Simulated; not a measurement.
# NaFeAs: which magnetic order is lowest

Wanted: the moments of NaFeAs and the energy of each order that was tried.

Program: an electronic-structure code. Level of theory: PBEsol; plane-wave spin-polarised DFT, collinear, default PAW files, self-consistent single point. Results are calculated unless marked as measured.

**1. Set-up**

Symmetry: P4/nmm, No. 129, tetragonal system. The conventional cell has a = 3.877 Å, b = 3.877 Å, c = 7.322 Å, α = 90.00°, β = 90.00°, γ = 90.00°. Nearest to Na lie 5 As at 2.94 to 3.14 Å and 4 Fe at 3.26 Å. Nearest to Fe lie 4 As at 2.49 Å and 4 Fe at 2.74 Å and 4 Na at 3.26 Å. Nearest to As lie 4 Fe at 2.49 Å and 5 Na at 2.94 to 3.14 Å. Farther neighbours are not listed.

**2. Run 1 (ferro ++)**

The first start has every moment pointing the same way.

input.yaml

```yaml
crystal:
  lattice:
    - [3.87676772, 0.0, 0.0]
    - [0.0, 3.87676772, 0.0]
    - [0.0, 0.0, 7.32216623]
  atoms:
    - { symbol: Na, position: [0.0, 0.5, 0.3571843] }
    - { symbol: Na, position: [0.5, 0.0, 0.6428157] }
    - { symbol: Fe, position: [0.0, 0.0, 0.0], spin: 2.8 }
    - { symbol: Fe, position: [0.5, 0.5, 0.0], spin: 2.8 }
    - { symbol: As, position: [0.5, 0.0, 0.21371917] }
    - { symbol: As, position: [0.0, 0.5, 0.78628083] }
magnetization:
  spin_polarized: true
kpoints:
  mp_grid: { grid: [10, 10, 6] }
hamiltonian:
  xc: pbesol
scf:
  occupations: { method: fermi_dirac, width: 0.1 }
checkpoint:
  write: ground.run
  compress: false
  write_wavefunctions: false
  write_every: 100000
```

The run is started by

```bash
dft run input.yaml --threads 8 --pin off --max-ram 15360MiB --backend cpu --events-out ev --progress --plain --runs-dir out
```

Numbers of over 12 decimals in the logs are rounded to 6 here.

What it wrote:

```text
Engine: dft, aarch64-unknown-linux-gnu
Pseudopotentials: kind: paw
Pseudopotential: Na, paw, valence charge 9, recommended cutoff 420 eV (normal), Na.paw
Pseudopotential: Fe, paw, valence charge 16, recommended cutoff 420 eV (normal), Fe.paw
Pseudopotential: As, paw, valence charge 15, recommended cutoff 420 eV (normal), As.paw
Functional definition: PBEsol
  exchange = pbesol_x
  correlation = pbesol_c
Crystal: 6 atoms, lattice volume = 110.047 Å³
Basis set: ecut = 420 eV, 2153 PW (Γ)
Bands: 52, of which v1, the nominal top of the filled ones, is band 40 counted from 1 (39 counted from 0)
Symmetry: 16 space group operations
Space group: P4/nmm (ITA 129), of the structure as read, at distance tolerance 4.8e-5 Å
Magnetic group: BNS 129.411 (UNI 1071), of the structure as read, at distance tolerance 4.8e-5 Å
k-points: 84 of 600
Non-local potential: Na, projectors of the file, l = 0: 3, l = 1: 2, l = 2: 1
Non-local potential: Fe, projectors of the file, l = 0: 3, l = 1: 2, l = 2: 3, l = 3: 1
Non-local potential: As, projectors of the file, l = 0: 2, l = 1: 2, l = 2: 3, l = 3: 1
PAW form: soft (Blöchl's): semilocal exchange-correlation on the pseudo side does not see the compensation charge
PAW frozen core: Na, regenerated for the run's functional, and the local potential with it (the file was generated under x = pbe(κ = 0.804, μ = 0.219515), c = pbe(β = 0.066725))
PAW frozen core: Fe, regenerated for the run's functional, and the local potential with it (the file was generated under x = pbe(κ = 0.804, μ = 0.219515), c = pbe(β = 0.066725))
PAW frozen core: As, regenerated for the run's functional, and the local potential with it (the file was generated under x = pbe(κ = 0.804, μ = 0.219515), c = pbe(β = 0.066725))
PAW one-centre angular grid: Na, 110 points (default); XC on 64 Gauss nodes
PAW one-centre angular grid: Fe, 590 points (default); XC on 64 Gauss nodes
PAW one-centre angular grid: As, 590 points (default); XC on 64 Gauss nodes
Initial density: superposition of atomic densities (chi_scale 0.1, normalization cell, long waves kept (reshape's long-wave potential 0.17 eV rms))
Starting moments: Σ|m| = 5.6 μB on 2 of 6 sites
Initial wavefunctions: pseudopotential atomic-orbital guess
Functional: x = pbesol(κ = 0.804, μ = 0.123457), c = pbesol(β = 0.046)
SCF iter   1: F=—  HF=-21476.093493 eV  |F-HF|=—  |Δ(HF+E_count)|=         —  Δρ=2.59e-2 (↑2.29e-2 ↓2.59e-2)  dr2=2.49e0  dr2_m=7.40e-2  M=5.041 μB ∫|m|=5.368 μB  β_m=0.30  ethr=3.10e-3  ⟨swp⟩=5.9  Hψ=28845  notcnv=0  defer=95
Mixer restart at iter 1: flushing history
preconditioner: auto → Kerker (q_TF=auto, 2.587 Å⁻¹)  [metal: Δε(μ)=0.002 eV  Ē_g=7.554 eV  σ=0.100 eV  W_gap=0.00  n_scr=38 (ndim 8)  ℏωp=18.7 eV  f_vac=0.010  D(μ)=4.09/eV (n_scr^D=38)]
spin=Collinear: Kerker preconditioning applied to the charge; magnetization (m = ρ↑ − ρ↓) channel mixes plain (no charge-response kernel on spin).
SCF iter   2: F=—  HF=-21476.363457 eV  |F-HF|=—  |Δ(HF+E_count)|=   2.70e-1  Δρ=1.99e-2 (↑1.64e-2 ↓1.99e-2)  dr2=1.54e0  dr2_m=5.09e-2  M=4.911 μB ∫|m|=5.260 μB  β_m=0.65  ethr=3.10e-3  ⟨swp⟩=2.0  Hψ=11350  notcnv=0  defer=362
SCF iter   3: F=—  HF=-21476.894834 eV  |F-HF|=—  |Δ(HF+E_count)|=   5.31e-1  Δρ=1.15e-2 (↑9.33e-3 ↓1.15e-2)  dr2=3.24e-1  dr2_m=8.01e-2  M=4.448 μB ∫|m|=4.870 μB  β_m=0.82  ethr=1.92e-3  ⟨swp⟩=3.1  Hψ=14577  notcnv=0  defer=361
SCF iter   4: F=—  HF=-21476.821401 eV  |F-HF|=—  |Δ(HF+E_count)|=   7.34e-2  Δρ=2.71e-3 (↑2.71e-3 ↓1.85e-3)  dr2=5.04e-2  dr2_m=8.81e-4  M=4.331 μB ∫|m|=4.758 μB  β_m=0.78  ethr=4.06e-4  ⟨swp⟩=2.4  Hψ=16955  notcnv=0  defer=388
SCF iter   5: F=—  HF=-21476.820481 eV  |F-HF|=—  |Δ(HF+E_count)|=         —  Δρ=2.16e-3 (↑1.21e-3 ↓2.16e-3)  dr2=1.07e-2  dr2_m=2.16e-3  M=4.374 μB ∫|m|=4.798 μB  β_m=0.78  ethr=6.29e-5  ⟨swp⟩=2.0  Hψ=15403  notcnv=0  defer=388
Mixer restart at iter 5: flushing history
SCF iter   6: F=—  HF=-21476.822494 eV  |F-HF|=—  |Δ(HF+E_count)|=   2.01e-3  Δρ=2.27e-3 (↑1.10e-3 ↓2.27e-3)  dr2=5.21e-3  dr2_m=2.56e-3  M=4.423 μB ∫|m|=4.846 μB  β_m=0.89  ethr=1.34e-5  ⟨swp⟩=1.5  Hψ=10985  notcnv=0  defer=388
SCF iter   7: F=—  HF=-21476.823876 eV  |F-HF|=—  |Δ(HF+E_count)|=   1.38e-3  Δρ=2.31e-3 (↑2.31e-3 ↓9.14e-4)  dr2=2.59e-3  dr2_m=2.35e-3  M=4.481 μB ∫|m|=4.902 μB  β_m=0.88  ethr=6.52e-6  ⟨swp⟩=2.0  Hψ=15065  notcnv=0  defer=388
SCF iter   8: F=—  HF=-21476.823077 eV  |F-HF|=—  |Δ(HF+E_count)|=   7.99e-4  Δρ=4.75e-4 (↑2.77e-4 ↓4.75e-4)  dr2=4.71e-4  dr2_m=1.93e-5  M=4.502 μB ∫|m|=4.925 μB  β_m=0.90  ethr=3.24e-6  ⟨swp⟩=2.0  Hψ=15581  notcnv=0  defer=388
SCF iter   9: F=—  HF=-21476.822978 eV  |F-HF|=—  |Δ(HF+E_count)|=   9.92e-5  Δρ=5.79e-4 (↑5.79e-4 ↓3.06e-4)  dr2=7.47e-4  dr2_m=2.45e-5  M=4.516 μB ∫|m|=4.939 μB  β_m=0.77  ethr=5.89e-7  ⟨swp⟩=2.0  Hψ=15825  notcnv=0  defer=388
SCF iter  10: F=—  HF=-21476.822937 eV  |F-HF|=—  |Δ(HF+E_count)|=   4.11e-5  Δρ=3.66e-4 (↑3.66e-4 ↓1.90e-4)  dr2=3.48e-4  dr2_m=9.51e-6  M=4.514 μB ∫|m|=4.936 μB  β_m=0.77  ethr=5.89e-7  ⟨swp⟩=2.7  Hψ=13713  notcnv=0  defer=388
SCF iter  11: F=—  HF=-21476.822896 eV  |F-HF|=—  |Δ(HF+E_count)|=   4.09e-5  Δρ=1.21e-4 (↑1.21e-4 ↓7.63e-5)  dr2=5.59e-5  dr2_m=6.97e-7  M=4.514 μB ∫|m|=4.937 μB  β_m=0.68  ethr=4.35e-7  ⟨swp⟩=2.0  Hψ=9639  notcnv=0  defer=388
SCF iter  12: F=—  HF=-21476.822888 eV  |F-HF|=—  |Δ(HF+E_count)|=   7.91e-6  Δρ=2.24e-5 (↑2.24e-5 ↓1.15e-5)  dr2=9.19e-7  dr2_m=1.65e-7  M=4.516 μB ∫|m|=4.938 μB  β_m=0.84  ethr=6.99e-8  ⟨swp⟩=2.0  Hψ=9775  notcnv=0  defer=388
SCF iter  13: F=—  HF=-21476.822888 eV  |F-HF|=—  |Δ(HF+E_count)|=   1.17e-8  Δρ=7.35e-6 (↑3.34e-6 ↓7.35e-6)  dr2=1.54e-7  dr2_m=8.33e-9  M=4.516 μB ∫|m|=4.939 μB  β_m=0.92  ethr=1.15e-9  ⟨swp⟩=2.8  Hψ=15729  notcnv=0  defer=388
SCF iter  14: F=—  HF=-21476.822888 eV  |F-HF|=—  |Δ(HF+E_count)|=   3.13e-8  Δρ=2.57e-6 (↑2.57e-6 ↓1.59e-6)  dr2=2.05e-8  dr2_m=3.22e-10  M=4.517 μB ∫|m|=4.939 μB  β_m=0.96  ethr=1.93e-10  ⟨swp⟩=2.0  Hψ=10189  notcnv=0  defer=388
SCF iter  15: F=-21476.822888 eV  HF=-21476.822888 eV  |F-HF|=1.29e-8  |Δ(HF+E_count)|=  5.38e-10  Δρ=2.55e-6 (↑5.76e-7 ↓2.55e-6)  dr2=1.45e-8  dr2_m=1.37e-9  M=4.517 μB ∫|m|=4.939 μB  ethr=2.56e-11  ⟨swp⟩=1.0  Hψ=19931  notcnv=0
SCF 1 converged in 15 iterations: F = -21476.822888 eV  dr2 = 1.45e-8
  greatest PAW one-centre occupation: 1.002 electrons in one spin orbital (limit 2), on the Fe atom at site 3 (counted from 0), in its partial waves of l = 1
SCF converged after 15 iterations
Magnetization: 4.5165 μB (42.2583 up, 37.7417 down)
Absolute magnetization: 4.9405 μB (∫|ρ↑−ρ↓|, with the PAW one-centre terms)
Spin contamination: 0.1670 ħ² per cell (⟨S²⟩ above its minimum at these occupations)
Per-site moments (μB) at R_I (Å): [(0.00929523, 1.210964), (0.00929523, 1.210964), (2.240550, 1.027630), (2.240550, 1.027630), (-0.054379, 1.027630), (-0.054379, 1.027630)]
Free energy (F): -21476.822888 eV
Harris-Foulkes:  -21476.822888 eV  (|F-HF|=1.29e-8)
Internal energy: -21476.676874 eV  (E = F + TS)
E sigma→0 (E₀):  -21476.749881 eV
Entropy (-TS):   -0.146014 eV (-24.336 meV/atom)
Fermi energy:    9.335304 eV
--- Per-component energies (eV) ---
  E_band       = -1534.873284
  E_kinetic    = 1145.640851
  E_local      = -13433.385106  (includes V_loc(G=0)·N_el)
  E_nonlocal   = -657.331540
  E_hartree    = 6092.560338
  E_xc         = -466.213918
  E_vxc        = -557.865991  (∫ρ·V_xc dr)
  E_paw        = -6766.779218  (= ΣΔE_a)
  E_vpaw       = -217.042602  (= ΣTr[D̂ρ^β])
  E_aug_tail   = 0.001789  (compensation charges beyond the density's cutoff)
  E_ewald      = -7393.570718
  E_core_change = 2.400648  (= ΣΔE_core)
  E_smearing   = -0.146014  (= −TS)
  E_closure    = 0.000000  (closes the sum)
  Σ components = -21476.822888   (vs F -21476.822888, Δ=0.00e0)
```

Elapsed: 20 s, on 8 threads of Arm Neoverse N1, shared host; peak memory 1 GiB; 2.5 min of CPU time.

Reading the cycles: dr2 is the Hartree energy of the density residual (eV), the measure of convergence; HF is the Harris–Foulkes estimate of the energy, which meets the free energy F at convergence.

Site moment by atom:

```csv
atom,site moment (μB)
Na1,0.01
Na2,0.01
Fe3,2.24
Fe4,2.24
As5,-0.05
As6,-0.05
```

The run ends ferromagnetic, with moments up to 2.24 μB.

**3. Order 2, typed as antiferro q=(1/2,1/2,0) +−+−**

Wavevectors q are in fractions of the reciprocal vectors of the first cell as typed.

Opposed moments come next; the k mesh has the same density, so that energies compare.

This order needs a doubled cell of 12 atoms.

input.yaml, the sections that differ from step 2:

```yaml
crystal:
  lattice:
    - [7.75353544, 0.0, 0.0]
    - [3.87676772, 3.87676772, 0.0]
    - [0.0, 0.0, 7.32216623]
  atoms:
    - { symbol: Na, position: [0.75, 0.5, 0.3571843] }
    - { symbol: Na, position: [0.25, 0.5, 0.3571843] }
    - { symbol: Na, position: [0.25, 0.0, 0.6428157] }
    - { symbol: Na, position: [0.75, 0.0, 0.6428157] }
    - { symbol: Fe, position: [0.0, 0.0, 0.0], spin: 2.8 }
    - { symbol: Fe, position: [0.5, 0.0, 0.0], spin: -2.8 }
    - { symbol: Fe, position: [0.0, 0.5, 0.0], spin: 2.8 }
    - { symbol: Fe, position: [0.5, 0.5, 0.0], spin: -2.8 }
    - { symbol: As, position: [0.25, 0.0, 0.21371917] }
    - { symbol: As, position: [0.75, 0.0, 0.21371917] }
    - { symbol: As, position: [0.75, 0.5, 0.78628083] }
    - { symbol: As, position: [0.25, 0.5, 0.78628083] }
kpoints:
  mp_grid: { grid: [5, 10, 6] }
# magnetization, hamiltonian, scf, checkpoint: as in step 2
```

What it wrote:

```text
[...]
Crystal: 12 atoms, lattice volume = 220.094 Å³
Basis set: ecut = 420 eV, 4261 PW (Γ)
Bands: 103, of which v1, the nominal top of the filled ones, is band 80 counted from 1 (79 counted from 0)
Symmetry: 8 space group operations
[...]
k-points: 72 of 300
[...]
Starting moments: Σ|m| = 11.2 μB on 4 of 12 sites
Starting magnetic order: antiferromagnet; a translation exchanges its spin sublattices: spin-degenerate at every k-point
[...]
iter 1 solved again at ethr=3.10e-3 eV; its pass at ethr=3.10e-3 eV (dr2=4.96e0 eV) is discarded
[...]
SCF iter  13: F=-42953.974442 eV  HF=-42953.974442 eV  |F-HF|=6.59e-8  |Δ(HF+E_count)|=   4.03e-8  Δρ=3.62e-6 (↑3.62e-6 ↓3.62e-6)  dr2=6.98e-8  dr2_m=1.59e-8  M=0.000 μB ∫|m|=10.241 μB  ethr=6.25e-11  ⟨swp⟩=1.0  Hψ=18030  notcnv=0
SCF 1 converged in 13 iterations: F = -42953.974442 eV  dr2 = 6.98e-8
[...]
SCF converged after 13 iterations
Magnetization: 0.0000 μB (80.0000 up, 80.0000 down)
Absolute magnetization: 10.2539 μB (∫|ρ↑−ρ↓|, with the PAW one-centre terms)
[...]
Per-site moments (μB) at R_I (Å): [(7.930136857409534e-17, 1.210964), (-1.4585973526168056e-17, 1.210964), (-4.268908411307745e-17, 1.210964), (1.0411457672408942e-16, 1.210964), (2.308211, 1.027630), (-2.308211, 1.027630), (2.308211, 1.027630), (-2.308211, 1.027630), (-1.529453246841404e-16, 1.027630), (1.5093825364584173e-16, 1.027630), (-1.4792451041951093e-17, 1.027630), (-2.3986728986600506e-17, 1.027630)]
Free energy (F): -42953.974442 eV
[...]
Internal energy: -42953.753213 eV  (E = F + TS)
E sigma→0 (E₀):  -42953.863827 eV
Entropy (-TS):   -0.221230 eV (-18.436 meV/atom)
Fermi energy:    9.471679 eV
[...]
```

It took 47 s on 8 threads; peak memory 2.5 GiB.

Site moment by atom:

```csv
atom,site moment (μB)
Na1,0.00
Na2,0.00
Na3,0.00
Na4,0.00
Fe5,2.31
Fe6,-2.31
Fe7,2.31
Fe8,-2.31
As9,0.00
As10,0.00
As11,0.00
As12,0.00
```

The run ends antiferromagnetic, with moments up to 2.31 μB, 27.4 meV an atom below the first run in free energy.

**4. Order 3, typed as antiferro +−**

A self-consistent run from these starting moments shows which magnetic state they lead to.

input.yaml, the sections that differ from step 3:

```yaml
crystal:
  lattice:
    - [3.87676772, 0.0, 0.0]
    - [0.0, 3.87676772, 0.0]
    - [0.0, 0.0, 7.32216623]
  atoms:
    - { symbol: Na, position: [0.0, 0.5, 0.3571843] }
    - { symbol: Na, position: [0.5, 0.0, 0.6428157] }
    - { symbol: Fe, position: [0.0, 0.0, 0.0], spin: 2.8 }
    - { symbol: Fe, position: [0.5, 0.5, 0.0], spin: -2.8 }
    - { symbol: As, position: [0.5, 0.0, 0.21371917] }
    - { symbol: As, position: [0.0, 0.5, 0.78628083] }
kpoints:
  mp_grid: { grid: [10, 10, 6] }
# magnetization, hamiltonian, scf, checkpoint: as in step 3
```

What it wrote:

```text
[...]
Crystal: 6 atoms, lattice volume = 110.047 Å³
Basis set: ecut = 420 eV, 2153 PW (Γ)
Bands: 52, of which v1, the nominal top of the filled ones, is band 40 counted from 1 (39 counted from 0)
[... 1 set-up line as in the run before ...]
[...]
k-points: 84 of 600 (time reversal used)
[...]
Starting moments: Σ|m| = 5.6 μB on 2 of 6 sites
[...]
Per-site moments (μB) at R_I (Å): [(-2.282417191617997e-8, 1.210964), (-2.2824171953875306e-8, 1.210964), (2.212152, 1.027630), (-2.212181, 1.027630), (9.566378501883136e-7, 1.027630), (9.566378497833236e-7, 1.027630)]
Free energy (F): -21476.910661 eV
[...]
Internal energy: -21476.760007 eV  (E = F + TS)
E sigma→0 (E₀):  -21476.835334 eV
Entropy (-TS):   -0.150653 eV (-25.109 meV/atom)
Fermi energy:    9.576612 eV
[...]
[key lines of the parts left out:]
SCF converged after 16 iterations
Magnetization: -0.0000 μB (40.0000 up, 40.0000 down)
```

Wall time 33 s (8 threads); peak memory 0.98 GiB; 4.3 min of CPU time.

Site moment by atom:

```csv
atom,site moment (μB)
Na1,0.00
Na2,0.00
Fe3,2.21
Fe4,-2.21
As5,0.00
As6,0.00
```

The run ends antiferromagnetic, with moments up to 2.21 μB, 14.6 meV an atom below the first run in free energy.

**5. Start 4: antiferro q=(0,1/2,0) +−+−**

A self-consistent run from these starting moments shows which magnetic state they lead to.

The cell is doubled to 12 atoms to hold this order.

input.yaml, the sections that differ from step 4:

```yaml
crystal:
  lattice:
    - [3.87676772, 0.0, 0.0]
    - [0.0, 7.75353544, 0.0]
    - [0.0, 0.0, 7.32216623]
  atoms:
    - { symbol: Na, position: [0.0, 0.25, 0.3571843] }
    - { symbol: Na, position: [0.0, 0.75, 0.3571843] }
    - { symbol: Na, position: [0.5, 0.0, 0.6428157] }
    - { symbol: Na, position: [0.5, 0.5, 0.6428157] }
    - { symbol: Fe, position: [0.0, 0.0, 0.0], spin: 2.8 }
    - { symbol: Fe, position: [0.0, 0.5, 0.0], spin: -2.8 }
    - { symbol: Fe, position: [0.5, 0.25, 0.0], spin: 2.8 }
    - { symbol: Fe, position: [0.5, 0.75, 0.0], spin: -2.8 }
    - { symbol: As, position: [0.5, 0.0, 0.21371917] }
    - { symbol: As, position: [0.5, 0.5, 0.21371917] }
    - { symbol: As, position: [0.0, 0.25, 0.78628083] }
    - { symbol: As, position: [0.0, 0.75, 0.78628083] }
kpoints:
  mp_grid: { grid: [10, 5, 6] }
# magnetization, hamiltonian, scf, checkpoint: as in step 4
```

What it wrote:

```text
[...]
Crystal: 12 atoms, lattice volume = 220.094 Å³
Basis set: ecut = 420 eV, 4305 PW (Γ)
Bands: 103, of which v1, the nominal top of the filled ones, is band 80 counted from 1 (79 counted from 0)
Symmetry: 4 space group operations
[...]
k-points: 96 of 300
[...]
Starting moments: Σ|m| = 11.2 μB on 4 of 12 sites
[...]
Free energy (F): -42953.972693 eV
[...]
Internal energy: -42953.735456 eV  (E = F + TS)
E sigma→0 (E₀):  -42953.854075 eV
Entropy (-TS):   -0.237237 eV (-19.770 meV/atom)
Fermi energy:    9.506279 eV
[...]
[key lines of the parts left out:]
SCF converged after 14 iterations
Magnetization: 0.0000 μB (80.0000 up, 80.0000 down)
```

Wall time 66 s (8 threads); peak memory 2.9 GiB.

The run ends antiferromagnetic, with moments up to 2.32 μB, 27.2 meV an atom below the first run in free energy.

**6. Ranking**

Lowest of the starts tried; no proof of the ground state. Ranking, by row:

```csv
typed order,final state,order kept,energy over the lowest (meV an atom),energy (meV a magnetic atom),largest moment (μB),net moment (μB a cell),atoms
"antiferro q=(1/2,1/2,0) +-+-",antiferromagnetic,yes,0,0,2.308,0,12
"antiferro q=(0,1/2,0) +-+-",antiferromagnetic,yes,0.146,0.437,2.32,0,12
antiferro +-,antiferromagnetic,yes,12.76,38.28,2.212,0,6
ferro ++,ferromagnetic,yes,27.39,82.17,2.241,4.517,6
```

**7. Check by the couplings**

Couplings from a run on the lowest state (constrained moments), the nearest shells, then any above a tenth of the largest J:

```csv
pair,distance (Å),mean J (meV),range within the shell (meV)
Fe–Fe,2.74,-3.71,30
Fe–Fe,3.88,-1.00,0
Fe–Fe,5.48,-3.39,2.9
Fe–Fe,6.13,1.93,0.51
Fe–Fe,7.32,0.246,0
Fe–Fe,7.75,1.05,0
Fe–Fe,7.82,0.0433,0.28
Fe–Fe,8.22,-0.281,0.85
```

With E = −Σ J e·e over ordered pairs, summed pair by pair out to 10.97 Å, the orders cost (meV a magnetic atom):

```csv
typed order,self-consistent,from the couplings
"antiferro q=(1/2,1/2,0) +-+-",0.0,0.0
"antiferro q=(0,1/2,0) +-+-",0.4,27.8
antiferro +-,38.3,56.1
ferro ++,82.2,54.6
```

**8. Summary of results**

```json
{
 "lowest state found": "antiferromagnetic (typed antiferro q=(1/2,1/2,0) +−+−)",
 "largest site moment in that state": "2.31 μB",
 "net moment a cell in that state": "0 μB",
 "next state": "antiferromagnetic, 0.437 meV a magnetic atom higher"
}
```

What this shows: Of the runs that finished, the antiferromagnetic state from the start «antiferro q=(1/2,1/2,0) +−+−» lies lowest, with moments up to 2.31 μB, 0.44 meV a magnetic atom below the next, another antiferromagnetic state. The two lowest states lie so close that the mesh, the functional or spin–orbit coupling could swap them. The moments on Fe change by no more than 5 % between the orders, so they keep their size. A coupling run on the lowest state with moments reads a negative rotation (-29 meV a cell at q = (0.20, 0.20, -0.50) of its cell, a point of a coarse mesh), so another order, collinear or not, may lie lower; for orders in the ranking the self-consistent energies outweigh this reading. The couplings rank the orders otherwise than the self-consistent runs; why was not tested. These are free energies at a smearing of 0.1 eV; extrapolated to zero width the step to the next state is 2.44 meV a magnetic atom.

To bear in mind: Only free energies at a smearing of 0.1 eV are compared; with states at the Fermi level the differences shift at zero width. Only 4 distinct collinear end states were compared; further patterns, canted and longer-period orders are not in the ranking. The cell is a computed entry of a database, at its computed volume; whether it is the phase that this substance takes at low temperature was not checked, so the results belong to this structure alone.

[Logs and program files are shortened in this print: banners, set-up blocks, solver, clock and traceback lines can be left out without a mark of their own.]

[Logs are printed without paths, hosts, clocks, repeated set-up lines and the standing remarks that a program may print on its own settings, such as how far it seeks lower states.]

[Hosts, paths, dates, database ids (printed as entryN), source tags and the programs' standing remarks are cut or masked in the printed files.]

[Where a cell is said to come from a database of computed structures, the database is the Materials Project.]
